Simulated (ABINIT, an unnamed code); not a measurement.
# Quasiparticle gap of Li2HN (Imm2) in ABINIT

Wanted: ground state, empty states, screening and self-energy for Li2HN (Imm2).

Main program and level: ABINIT 10.8.3; LDA and many-body steps on it, plane waves.

Report form: the programs' logs are mostly left out.

### 1. The starting structure

It takes space group Imm2 (No. 44, orthorhombic). Conventional cell: a = 3.546 Å, b = 5.415 Å, c = 3.455 Å, α = 90.00°, β = 90.00°, γ = 90.00°. Li has 1 H at 1.82 Å and 3 N at 2.11 to 2.14 Å nearest. H has 1 N at 1.03 Å and 2 Li at 1.82 Å nearest. Nearest to N lie 1 H at 1.03 Å and 6 Li at 2.11 to 2.14 Å. Farther neighbours and most contacts between anions are not listed.

The cell and positions are those that the Materials Project relaxed with its own functionals (PBE, PBE+U or r2SCAN), kept fixed.

### 2. Ground state

This step: ABINIT 10.8.3; DFT, LDA, plane waves, norm-conserving pseudopotentials.

The ground-state density comes first.

File run.abi:

```
acell 3*1.0 Angstrom
rprim 
  -1.773195000000 2.707375000000 1.727571000000
  1.773195000000 -2.707375000000 1.727571000000
  1.773195000000 2.707375000000 -1.727571000000
ntypat 3
znucl 3 1 7
natom 4
typat 1 1 2 3
xred 
  0.805913000000 0.522038000000 0.283875000000
  0.238163000000 0.522038000000 0.716125000000
  0.237489000000 0.237489000000 0.000000000000
  0.938435000000 0.938435000000 0.000000000000
pp_dirpath "pseudos"
pseudos "Li.upf, H.upf, N.upf"
ecut 36
ngkpt 8 8 8
nshiftk 1
shiftk 0 0 0
kptopt 1
chksymbreak 0
nband 12
occopt 1
tolvrs 1e-10
nstep 60
prtwf 0
optforces 0
optstress 0
indata_prefix "in"
outdata_prefix "out"
tmpdata_prefix "tmp"
```

Launch:

```bash
OMP_NUM_THREADS=1 mpirun -n 4 abinit run.abi > log
```

It took 29 s on 4 MPI ranks of Arm Neoverse V1, shared host; peak memory 0.32 GiB.

Numbers from this step:

```yaml
total_energy: -686.9873 eV
gap: 2.660 eV
k_of_the_valence_top: 0, 0, 0
k_of_the_conduction_bottom: 0.5, 0.5, 0.5
least_direct_gap: 2.851 eV
```

The gap is indirect, with the least direct gap 0.19 eV higher.

### 3. Bands along the symmetry lines

The cheap functional maps the bands first; the places of the edges decide which points the dearer methods must see.

File run.abi:

```
acell 3*1.0 Angstrom
rprim 
  -1.773195000000 2.707375000000 1.727571000000
  1.773195000000 -2.707375000000 1.727571000000
  1.773195000000 2.707375000000 -1.727571000000
ntypat 3
znucl 3 1 7
natom 4
typat 1 1 2 3
xred 
  0.805913000000 0.522038000000 0.283875000000
  0.238163000000 0.522038000000 0.716125000000
  0.237489000000 0.237489000000 0.000000000000
  0.938435000000 0.938435000000 0.000000000000
pp_dirpath "pseudos"
pseudos "Li.upf, H.upf, N.upf"
ecut 36
iscf -2
irdden 1
kptopt 0
nkpt 92
kpt 
  0.00000000 0.00000000 0.00000000
  0.06250000 -0.06250000 0.06250000
  0.12500000 -0.12500000 0.12500000
  0.18750000 -0.18750000 0.18750000
  0.25000000 -0.25000000 0.25000000
  0.31250000 -0.31250000 0.31250000
  0.37500000 -0.37500000 0.37500000
  0.43750000 -0.43750000 0.43750000
  0.50000000 -0.50000000 0.50000000
  0.48215498 -0.48215498 0.51784502
  0.46430996 -0.46430996 0.53569004
  0.44646494 -0.44646494 0.55353506
  0.42861992 -0.42861992 0.57138008
  0.41077490 -0.41077490 0.58922510
  0.39292988 -0.39292988 0.60707012
  0.37508486 -0.37508486 0.62491514
  0.35723984 -0.35723984 0.64276016
  -0.35723984 0.35723984 0.35723984
  -0.31258486 0.31258486 0.31258486
  -0.26792988 0.26792988 0.26792988
  -0.22327490 0.22327490 0.22327490
  -0.17861992 0.17861992 0.17861992
  -0.13396494 0.13396494 0.13396494
  -0.08930996 0.08930996 0.08930996
  -0.04465498 0.04465498 0.04465498
  0.00000000 0.00000000 0.00000000
  0.04397404 0.04397404 -0.04397404
  0.08794808 0.08794808 -0.08794808
  0.13192212 0.13192212 -0.13192212
  0.17589615 0.17589615 -0.17589615
  0.21987019 0.21987019 -0.21987019
  0.26384423 0.26384423 -0.26384423
  0.30781827 0.30781827 -0.30781827
  0.35179231 0.35179231 -0.35179231
  0.64820769 -0.35179231 0.35179231
  0.62968173 -0.37031827 0.37031827
  0.61115577 -0.38884423 0.38884423
  0.59262981 -0.40737019 0.40737019
  0.57410385 -0.42589615 0.42589615
  0.55557788 -0.44442212 0.44442212
  0.53705192 -0.46294808 0.46294808
  0.51852596 -0.48147404 0.48147404
  0.50000000 -0.50000000 0.50000000
  0.00000000 0.00000000 0.00000000
  0.00000000 0.06250000 0.00000000
  0.00000000 0.12500000 0.00000000
  0.00000000 0.18750000 0.00000000
  0.00000000 0.25000000 0.00000000
  0.00000000 0.31250000 0.00000000
  0.00000000 0.37500000 0.00000000
  0.00000000 0.43750000 0.00000000
  0.00000000 0.50000000 0.00000000
  0.03125000 0.46875000 0.03125000
  0.06250000 0.43750000 0.06250000
  0.09375000 0.40625000 0.09375000
  0.12500000 0.37500000 0.12500000
  0.15625000 0.34375000 0.15625000
  0.18750000 0.31250000 0.18750000
  0.21875000 0.28125000 0.21875000
  0.25000000 0.25000000 0.25000000
  0.28125000 0.21875000 0.21875000
  0.31250000 0.18750000 0.18750000
  0.34375000 0.15625000 0.15625000
  0.37500000 0.12500000 0.12500000
  0.40625000 0.09375000 0.09375000
  0.43750000 0.06250000 0.06250000
  0.46875000 0.03125000 0.03125000
  0.50000000 0.00000000 0.00000000
  0.43750000 0.00000000 0.00000000
  0.37500000 0.00000000 0.00000000
  0.31250000 0.00000000 0.00000000
  0.25000000 0.00000000 0.00000000
  0.18750000 0.00000000 0.00000000
  0.12500000 0.00000000 0.00000000
  0.06250000 0.00000000 0.00000000
  0.00000000 0.00000000 0.00000000
  0.00000000 0.00000000 0.06250000
  0.00000000 0.00000000 0.12500000
  0.00000000 0.00000000 0.18750000
  0.00000000 0.00000000 0.25000000
  0.00000000 0.00000000 0.31250000
  0.00000000 0.00000000 0.37500000
  0.00000000 0.00000000 0.43750000
  0.00000000 0.00000000 0.50000000
  0.03125000 0.03125000 0.46875000
  0.06250000 0.06250000 0.43750000
  0.09375000 0.09375000 0.40625000
  0.12500000 0.12500000 0.37500000
  0.15625000 0.15625000 0.34375000
  0.18750000 0.18750000 0.31250000
  0.21875000 0.21875000 0.28125000
  0.25000000 0.25000000 0.25000000
istwfk *1
nband 13
nbdbuf 2
tolwfr 1e-08
nstep 40
prtwf 0
prtvol 0
indata_prefix "in"
outdata_prefix "out"
tmpdata_prefix "tmp"
```

Elapsed: 11 s, on 4 MPI ranks; peak memory 0.29 GiB; 43 s of CPU time.

This step gave:

| Quantity | Value |
| --- | --- |
| gap | 2.659 eV |
| k of the valence top | 0.044, 0.044, -0.044 |
| k of the conduction bottom | 0.5, -0.5, 0.5 |
| least direct gap | 2.851 eV |

The gap is 2.659 eV, −0.001 eV from the run before at this level.

Electronic bands along the path, in eV, zero at the top of the highest filled band; v1 is the highest filled band, c1 the lowest empty one:

| point | v4 | v3 | v2 | v1 | c1 | c2 | c3 | c4 |
| --- | --- | --- | --- | --- | --- | --- | --- | --- |
| Γ | -13.90 | -2.87 | -0.03 | 0.00 | 2.85 | 7.02 | 8.21 | 8.53 |
| halfway | -13.77 | -3.25 | -1.30 | -0.73 | 3.49 | 7.68 | 8.70 | 9.51 |
| X | -13.62 | -3.59 | -2.03 | -1.31 | 2.66 | 8.39 | 10.14 | 10.86 |
| halfway | -13.62 | -3.52 | -1.99 | -1.63 | 3.10 | 8.49 | 10.07 | 10.37 |
| F0 | -13.62 | -3.33 | -2.14 | -1.84 | 3.96 | 7.81 | 9.82 | 10.32 |
| jump to Σ0 | -13.62 | -3.33 | -2.14 | -1.84 | 3.96 | 7.81 | 9.82 | 10.32 |
| halfway | -13.75 | -2.91 | -1.76 | -0.90 | 4.32 | 6.70 | 8.43 | 10.59 |
| Γ | -13.90 | -2.87 | -0.03 | 0.00 | 2.85 | 7.02 | 8.21 | 8.53 |
| halfway | -13.55 | -4.93 | -0.65 | -0.09 | 4.57 | 7.74 | 8.54 | 9.72 |
| Λ0 | -13.44 | -5.03 | -1.70 | -0.87 | 4.72 | 8.35 | 9.18 | 10.32 |
| jump to G0 | -13.44 | -5.03 | -1.70 | -0.87 | 4.72 | 8.35 | 9.18 | 10.32 |
| halfway | -13.56 | -4.13 | -1.95 | -1.19 | 3.41 | 8.52 | 9.87 | 10.51 |
| X | -13.62 | -3.59 | -2.03 | -1.31 | 2.66 | 8.39 | 10.14 | 10.86 |
| jump to Γ | -13.90 | -2.87 | -0.03 | 0.00 | 2.85 | 7.02 | 8.21 | 8.53 |
| halfway | -13.63 | -4.13 | -0.94 | -0.73 | 4.05 | 7.96 | 8.07 | 9.81 |
| R | -13.34 | -5.01 | -1.43 | -1.34 | 2.89 | 8.47 | 9.63 | 11.16 |
| halfway | -13.33 | -5.01 | -1.68 | -1.29 | 3.63 | 7.80 | 9.79 | 10.48 |
| W | -13.33 | -5.01 | -1.86 | -1.28 | 4.78 | 6.59 | 10.06 | 10.13 |
| halfway | -13.36 | -5.32 | -1.35 | -0.86 | 5.45 | 6.28 | 9.62 | 10.16 |
| S | -13.39 | -5.57 | -0.93 | -0.32 | 6.06 | 6.50 | 8.54 | 8.94 |
| halfway | -13.66 | -4.36 | -0.56 | -0.18 | 4.40 | 7.38 | 8.38 | 8.99 |
| Γ | -13.90 | -2.87 | -0.03 | 0.00 | 2.85 | 7.02 | 8.21 | 8.53 |
| halfway | -13.79 | -2.96 | -1.61 | -0.39 | 3.93 | 7.32 | 8.30 | 9.00 |
| T | -13.67 | -3.00 | -2.77 | -0.70 | 4.89 | 7.46 | 7.60 | 8.81 |
| halfway | -13.51 | -4.11 | -2.44 | -0.86 | 5.67 | 6.20 | 8.37 | 10.14 |
| W | -13.33 | -5.01 | -1.86 | -1.28 | 4.78 | 6.59 | 10.06 | 10.13 |

### 4. Empty states on the mesh, 4×4×4 mesh, 39 bands

The sums over transitions need many empty states on a uniform mesh; this step solves for them.

File run.abi:

```
acell 3*1.0 Angstrom
rprim 
  -1.773195000000 2.707375000000 1.727571000000
  1.773195000000 -2.707375000000 1.727571000000
  1.773195000000 2.707375000000 -1.727571000000
ntypat 3
znucl 3 1 7
natom 4
typat 1 1 2 3
xred 
  0.805913000000 0.522038000000 0.283875000000
  0.238163000000 0.522038000000 0.716125000000
  0.237489000000 0.237489000000 0.000000000000
  0.938435000000 0.938435000000 0.000000000000
pp_dirpath "pseudos"
pseudos "Li.upf, H.upf, N.upf"
ecut 36
ngkpt 4 4 4
nshiftk 1
shiftk 0 0 0
kptopt 1
chksymbreak 0
iscf -2
irdden 1
istwfk *1
nband 39
nbdbuf 4
tolwfr 1e-09
nstep 60
prtvol 0
indata_prefix "in"
outdata_prefix "out"
tmpdata_prefix "tmp"
```

Elapsed: 9.9 s, on 4 MPI ranks; peak memory 0.27 GiB; 39 s of CPU time.

This step gave:

* gap: 2.660 eV
* k of the valence top: 0, 0, 0
* k of the conduction bottom: 0.5, 0.5, 0.5
* least direct gap: 2.851 eV
* k points computed: 18
* lowest point of the top converged band, above the valence top: 44.44 eV

On this mesh the gap is 2.660 eV.

### 5. Screening, 4×4×4 mesh, 35 bands, screening to 119.7 eV

The RPA dielectric matrix is built and inverted for each q.

This step: RPA screening on LDA, plane waves, norm-conserving pseudopotentials.

Edit run.abi of step 4 so:

```diff
@@ -22,10 +22,11 @@
 chksymbreak 0
-iscf -2
-irdden 1
 istwfk *1
-nband 39
-nbdbuf 4
-tolwfr 1e-09
-nstep 60
-prtvol 0
+occopt 1
+irdwfk 1
+optdriver 3
+nband 35
+ecuteps 4.4
+inclvkb 2
+awtr 1
+symchi 1
 indata_prefix "in"
```

Elapsed: 55 s, on 4 MPI ranks; peak memory 1.7 GiB; 3.7 min of CPU time.

This step gave:

```
ε∞ with local fields, on this mesh, along the program's q direction : 3.502
the same without local fields                                       : 3.914
plasma frequency                                                    : 22.33 eV
plane waves in the screening matrix                                 : 105
```

Local fields lower ε∞ by 11 %. On a Γ-centred mesh this coarse the value itself is usually too large, while a short band sum pulls it down.

### 6. Self-energy, 4×4×4 mesh, 35 bands, screening to 119.7 eV

The self-energy is evaluated for the states that the input lists, and the levels follow from it, in one-shot runs by the linearised quasiparticle equation.

This step: G0W0 on LDA, plane waves, norm-conserving pseudopotentials.

Edit run.abi of step 5 so:

```diff
@@ -25,8 +25,17 @@
 irdwfk 1
-optdriver 3
+optdriver 4
 nband 35
+gwcalctyp 0
+ecutsigx 36
+symsigma 1
+nkptgw 2
+kptgw 
+  0.0000000000 0.0000000000 0.0000000000
+  0.5000000000 0.5000000000 0.5000000000
+bdgw 
+  5 8
+  5 8
 ecuteps 4.4
-inclvkb 2
-awtr 1
-symchi 1
+irdscr 1
+ppmodel 1
 indata_prefix "in"
```

It took 8.3 s on 4 MPI ranks; peak memory 1.3 GiB; 33 s of CPU time.

Numbers from this step:

```yaml
g0w0_gap_on_the_points_computed: 4.372 eV
starting_gap_on_the_mesh: 2.660 eV
k_of_the_valence_top: 0, 0, 0
k_of_the_conduction_bottom: 0.5, 0.5, 0.5
z_at_the_valence_top: 0.773
z_at_the_conduction_bottom: 0.829
least_direct_g0w0_gap_on_the_computed_points: 4.54 eV
```

The gap on the mesh goes from 2.66 eV to 4.37 eV, a correction of +1.71 eV.

Limits: finite bands, cutoff and mesh; coarse k mesh. v1 is the top filled band, c1 the lowest empty one. Levels before and after the correction, in eV, zero at the valence-band top of each column:

|  | conduction bottom | valence top |
| --- | --- | --- |
| Kohn-Sham | 2.66 | 0.00 |
| G0W0 | 4.37 | 0.00 |

|  | level | energy (eV) |
| --- | --- | --- |
| Kohn-Sham | Γ v2 | -0.029 |
| Kohn-Sham | Γ v1 | 0.000 |
| Kohn-Sham | Γ c1 | 2.851 |
| Kohn-Sham | Γ c2 | 7.018 |
| Kohn-Sham | (0.5 0.5 0.5) v2 | -2.033 |
| Kohn-Sham | (0.5 0.5 0.5) v1 | -1.311 |
| Kohn-Sham | (0.5 0.5 0.5) c1 | 2.660 |
| Kohn-Sham | (0.5 0.5 0.5) c2 | 8.395 |
| G0W0 | Γ v2 | -0.009 |
| G0W0 | Γ v1 | 0.000 |
| G0W0 | Γ c1 | 4.540 |
| G0W0 | Γ c2 | 9.142 |
| G0W0 | (0.5 0.5 0.5) v2 | -2.468 |
| G0W0 | (0.5 0.5 0.5) v1 | -1.507 |
| G0W0 | (0.5 0.5 0.5) c1 | 4.372 |
| G0W0 | (0.5 0.5 0.5) c2 | 10.480 |

### 7. Where the time went

Times are wall times on 4 MPI ranks of Arm Neoverse V1, shared host, good to a factor of about two.

| step | time | share | memory (GiB) |
| --- | --- | --- | --- |
| ground state | 29 s | 26 % | 0.32 |
| bands along the symmetry lines | 11 s | 10 % | 0.29 |
| empty states on the mesh | 9.9 s | 9 % | 0.27 |
| screening | 55 s | 49 % | 1.7 |
| self-energy | 8.3 s | 7 % | 1.3 |

### 8. Results

| Quantity | Value |
| --- | --- |
| LDA gap | 2.66 eV, indirect |
| G0W0 gap on the mesh | 4.37 eV |
| GW settings | 4×4×4 mesh, 35 bands, screening to 119.7 eV, Godby-Needs plasmon pole |
| known limits | not at the basis limit; coarse k mesh |

In words: G0W0 moves the gap on the mesh from 2.66 eV to 4.37 eV (+1.71 eV), with Z of 0.77 and 0.83 at the edges. Local fields lower the RPA ε∞ on this mesh from 3.91 to 3.50; a Γ-centred mesh this coarse tends to raise both, most where the direct gap is narrow, while a short band sum lowers them. Only 2 of the mesh's irreducible points were corrected, so a valley elsewhere could overtake. The dearest step here is «screening». Bands and cutoff are finite, so the gap is not at the basis limit. The miss can reach some tenths of an eV and take either sign; the mesh is an error of its own. In the G0W0 run levels were corrected at 2 k points alone, so a gap called «on the mesh» is the least over those, and an edge elsewhere would be missed. The 4×4×4 mesh is coarse for this cell, which bears on the long-range parts of exchange and screening.

[Paths, hosts, dates, memory and timing lines, banners, echoed tables and standing remarks are left out of the program output.]

[Logs are printed without paths, hosts, clocks, repeated set-up lines and the standing remarks that a program may print on its own settings, such as how far it seeks lower states.]

[Runs of the session that timed out or met a known fault of the program may be left out.]

[Hosts, paths, dates, database ids (printed as entryN), source tags and the programs' standing remarks are cut or masked in the printed files.]

[G0W0 gaps are taken among the corrected bands and points alone; a level outside them can change the order at an edge.]

[Where the unnamed code stands beside ABINIT at settings called matched, ABINIT's density can come from a denser mesh and the files from another edition; pairs whose starting gaps differed by over 0.03 eV were left out, so agreement reads better than it is.]
